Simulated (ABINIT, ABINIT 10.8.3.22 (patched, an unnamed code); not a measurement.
**KBr (Pm-3m): G0W0 on several meshes in ABINIT**

Wanted: mesh dependence and cost of G0W0 for KBr (Pm-3m).

Program: ABINIT 10.8.3.22 (patched build). Level of theory: LDA and many-body steps on it, plane waves. Results are calculated unless marked as measured.

Most raw output is cut from this account.

## (1) The starting structure

The structure is cubic, space group Pm-3m (No. 221). The conventional cell has a = 4.043 Å, b = 4.043 Å, c = 4.043 Å, α = 90.00°, β = 90.00°, γ = 90.00°. Nearest to K lie 8 Br at 3.50 Å. Br has 8 K at 3.50 Å nearest. Farther neighbours and most contacts between anions are not listed.

The cell and positions are those that the Materials Project relaxed with its own functionals (PBE, PBE+U or r2SCAN), kept fixed. This is not the form that KBr usually takes at ambient conditions.

## (2) Empty states on the mesh, 2×2×2 mesh, 125 bands

This step: ABINIT 10.8.3.22 (patched build); DFT, LDA, plane waves, norm-conserving pseudopotentials.

The sums over transitions need many empty states on a uniform mesh; this step solves for them.

Contents of run.abi:

```
acell 3*1.0 Angstrom
rprim 
  4.043499000000 0.000000000000 0.000000000000
  0.000000000000 4.043499000000 0.000000000000
  0.000000000000 0.000000000000 4.043499000000
ntypat 2
znucl 19 35
natom 2
typat 1 2
xred 
  0.000000000000 0.000000000000 0.000000000000
  0.500000000000 0.500000000000 0.500000000000
pp_dirpath "pseudos"
pseudos "K.upf, Br.upf"
ecut 32
ngkpt 2 2 2
nshiftk 1
shiftk 0 0 0
kptopt 1
chksymbreak 0
iscf -2
irdden 1
istwfk *1
nband 125
nbdbuf 10
tolwfr 1e-09
nstep 60
prtvol 0
indata_prefix "in"
outdata_prefix "out"
tmpdata_prefix "tmp"
```

Command:

```console
$ abinit run.abi > log
```

It took 62 s on 1 MPI rank of Arm Neoverse V1, shared host; peak memory 0.1 GiB.

This step gave:

```yaml
gap: 3.473 eV
k_of_the_valence_top: 0.5, 0.5, 0
k_of_the_conduction_bottom: 0, 0, 0
least_direct_gap: 3.741 eV
k_points_computed: 4
lowest_point_of_the_top_converged_band_above_the_valence_top: 72.6604 eV
```

On this mesh the gap is 3.473 eV.

The density comes from a self-consistent run that is not shown.

## (3) Screening, 2×2×2 mesh, 51 bands, screening to 114.3 eV

The RPA dielectric matrix is built and inverted for each q.

This step: RPA screening on LDA, plane waves, norm-conserving pseudopotentials.

Changes to run.abi since step 2:

```diff
@@ -20,10 +20,11 @@
 chksymbreak 0
-iscf -2
-irdden 1
 istwfk *1
-nband 125
-nbdbuf 10
-tolwfr 1e-09
-nstep 60
-prtvol 0
+occopt 1
+irdwfk 1
+optdriver 3
+nband 51
+ecuteps 4.2
+inclvkb 2
+awtr 1
+symchi 1
 indata_prefix "in"
```

Command:

```console
$ abinit run.abi > log
```

Elapsed: 5.8 s, on 1 MPI rank; peak memory 0.14 GiB.

This step gave:

```yaml
eps_infinity_with_local_fields_on_this_mesh_along_the_program_s_q_direction: 3.604
the_same_without_local_fields: 4.253
plasma_frequency: 18.27 eV
plane_waves_in_the_screening_matrix: 179
```

Local fields lower ε∞ by 15 %. On a Γ-centred mesh this coarse the value itself is usually too large, while a short band sum pulls it down.

## (4) 2×2×2

The self-energy is evaluated for the states that the input lists, and the levels follow from it, in one-shot runs by the linearised quasiparticle equation.

This step: G0W0 on LDA, plane waves, norm-conserving pseudopotentials.

Changes to run.abi since step 3:

```diff
@@ -23,8 +23,17 @@
 irdwfk 1
-optdriver 3
+optdriver 4
 nband 51
+gwcalctyp 0
+ecutsigx 32
+symsigma 1
+nkptgw 2
+kptgw 
+  0.5000000000 0.5000000000 0.0000000000
+  0.0000000000 0.0000000000 0.0000000000
+bdgw 
+  6 10
+  6 11
 ecuteps 4.2
-inclvkb 2
-awtr 1
-symchi 1
+irdscr 1
+ppmodel 1
 indata_prefix "in"
```

Command:

```console
$ abinit run.abi > log
```

Elapsed: 7 s, on 1 MPI rank; peak memory 0.16 GiB.

Numbers from this step:

- G0W0 gap on the points computed: 5.784 eV
- starting gap on the mesh: 3.473 eV
- k of the valence top: 0.5, 0.5, 0
- k of the conduction bottom: 0, 0, 0
- Z at the valence top: 0.807
- Z at the conduction bottom: 0.846
- least direct G0W0 gap on the computed points: 6.082 eV

The gap on the mesh goes from 3.47 eV to 5.78 eV, a correction of +2.31 eV.

## (5) Empty states on the mesh, 4×4×4 mesh, 55 bands

This step: DFT, LDA, plane waves, norm-conserving pseudopotentials.

Changes to run.abi since step 4:

```diff
@@ -15,3 +15,3 @@
 ecut 32
-ngkpt 2 2 2
+ngkpt 4 4 4
 nshiftk 1
@@ -20,20 +20,10 @@
 chksymbreak 0
+iscf -2
+irdden 1
 istwfk *1
-occopt 1
-irdwfk 1
-optdriver 4
-nband 51
-gwcalctyp 0
-ecutsigx 32
-symsigma 1
-nkptgw 2
-kptgw 
-  0.5000000000 0.5000000000 0.0000000000
-  0.0000000000 0.0000000000 0.0000000000
-bdgw 
-  6 10
-  6 11
-ecuteps 4.2
-irdscr 1
-ppmodel 1
+nband 55
+nbdbuf 4
+tolwfr 1e-09
+nstep 60
+prtvol 0
 indata_prefix "in"
```

Command:

```console
$ abinit run.abi > log
```

Elapsed: 50 s, on 1 MPI rank; peak memory 0.09 GiB.

This step gave:

```yaml
gap: 3.473 eV
k_of_the_valence_top: 0.5, 0.5, 0
k_of_the_conduction_bottom: 0, 0, 0
least_direct_gap: 3.741 eV
k_points_computed: 10
lowest_point_of_the_top_converged_band_above_the_valence_top: 37.99 eV
```

On this mesh the gap is 3.473 eV.

## (6) Screening, 4×4×4 mesh, 51 bands, screening to 114.3 eV

This step: RPA screening on LDA, plane waves, norm-conserving pseudopotentials.

Changes to run.abi since step 5:

```diff
@@ -20,10 +20,11 @@
 chksymbreak 0
-iscf -2
-irdden 1
 istwfk *1
-nband 55
-nbdbuf 4
-tolwfr 1e-09
-nstep 60
-prtvol 0
+occopt 1
+irdwfk 1
+optdriver 3
+nband 51
+ecuteps 4.2
+inclvkb 2
+awtr 1
+symchi 1
 indata_prefix "in"
```

Command:

```console
$ abinit run.abi > log
```

Elapsed: 36 s, on 1 MPI rank; peak memory 0.26 GiB.

This step gave:

| Item | Value |
| --- | --- |
| ε∞ with local fields, on this mesh, along the program's q direction | 2.803 |
| the same without local fields | 3.348 |
| plasma frequency | 18.27 eV |
| plane waves in the screening matrix | 179 |

## (7) 4×4×4

This step: G0W0 on LDA, plane waves, norm-conserving pseudopotentials.

Changes to run.abi since step 6:

```diff
@@ -23,8 +23,17 @@
 irdwfk 1
-optdriver 3
+optdriver 4
 nband 51
+gwcalctyp 0
+ecutsigx 32
+symsigma 1
+nkptgw 2
+kptgw 
+  0.5000000000 0.5000000000 0.0000000000
+  0.0000000000 0.0000000000 0.0000000000
+bdgw 
+  6 10
+  6 11
 ecuteps 4.2
-inclvkb 2
-awtr 1
-symchi 1
+irdscr 1
+ppmodel 1
 indata_prefix "in"
```

Command:

```console
$ abinit run.abi > log
```

Run time: 16 s. Hardware: 1 MPI rank; peak memory 0.28 GiB.

This step gave:

| Item | Value |
| --- | --- |
| G0W0 gap on the points computed | 5.931 eV |
| starting gap on the mesh | 3.473 eV |
| k of the valence top | 0.5, 0.5, 0 |
| k of the conduction bottom | 0, 0, 0 |
| Z at the valence top | 0.809 |
| Z at the conduction bottom | 0.855 |
| least direct G0W0 gap on the computed points | 6.237 eV |

Against G0W0 in ABINIT (2×2×2 mesh, 51 bands, screening to 114.3 eV, Godby-Needs plasmon pole), the gap moves by +0.147 eV.

## (8) Side by side

Times are wall times on 1 MPI rank of Arm Neoverse V1, shared host, good to a factor of about two. A run's time includes the screening step that it read.

| run | mesh | bands | screening cutoff (eV) | DFT gap (eV) | gap on the mesh (eV) | direct (eV) | ε∞ used | time |
| --- | --- | --- | --- | --- | --- | --- | --- | --- |
| 2×2×2 | 2×2×2 | 51 | 114.3 | 3.473 | 5.784 | 6.082 | 3.60 | 13 s |
| 4×4×4 | 4×4×4 | 51 | 114.3 | 3.473 | 5.931 | 6.237 | 2.80 | 51 s |

## (9) Results

```yaml
2x2x2: 5.784 eV
4x4x4: 5.931 eV
known_limits: not at the basis limit; no spin-orbit coupling; coarse k mesh
```

**Reading.** 4×4×4: +0.147 eV against 2×2×2. Bands and cutoff are finite, so the gap is not at the basis limit. The miss can reach some tenths of an eV and take either sign; the mesh is an error of its own. In the G0W0 runs levels were corrected at 2 k points alone, so a gap called «on the mesh» is the least over those, and an edge elsewhere would be missed. The 2×2×2 mesh is coarse for this cell, which bears on the long-range parts of exchange and screening. The many-body steps are scalar-relativistic: spin-orbit coupling is not in them.

[Paths, hosts, dates, memory and timing lines, banners, echoed tables and standing remarks are left out of the program output.]

[Logs are printed without paths, hosts, clocks, repeated set-up lines and the standing remarks that a program may print on its own settings, such as how far it seeks lower states.]

[Runs of the session that timed out or met a known fault of the program may be left out.]

[Hosts, paths, dates, database ids (printed as entryN), source tags and the programs' standing remarks are cut or masked in the printed files.]

[G0W0 gaps are taken among the corrected bands and points alone; a level outside them can change the order at an edge.]

[Where the unnamed code stands beside ABINIT at settings called matched, ABINIT's density can come from a denser mesh and the files from another edition; pairs whose starting gaps differed by over 0.03 eV were left out, so agreement reads better than it is.]
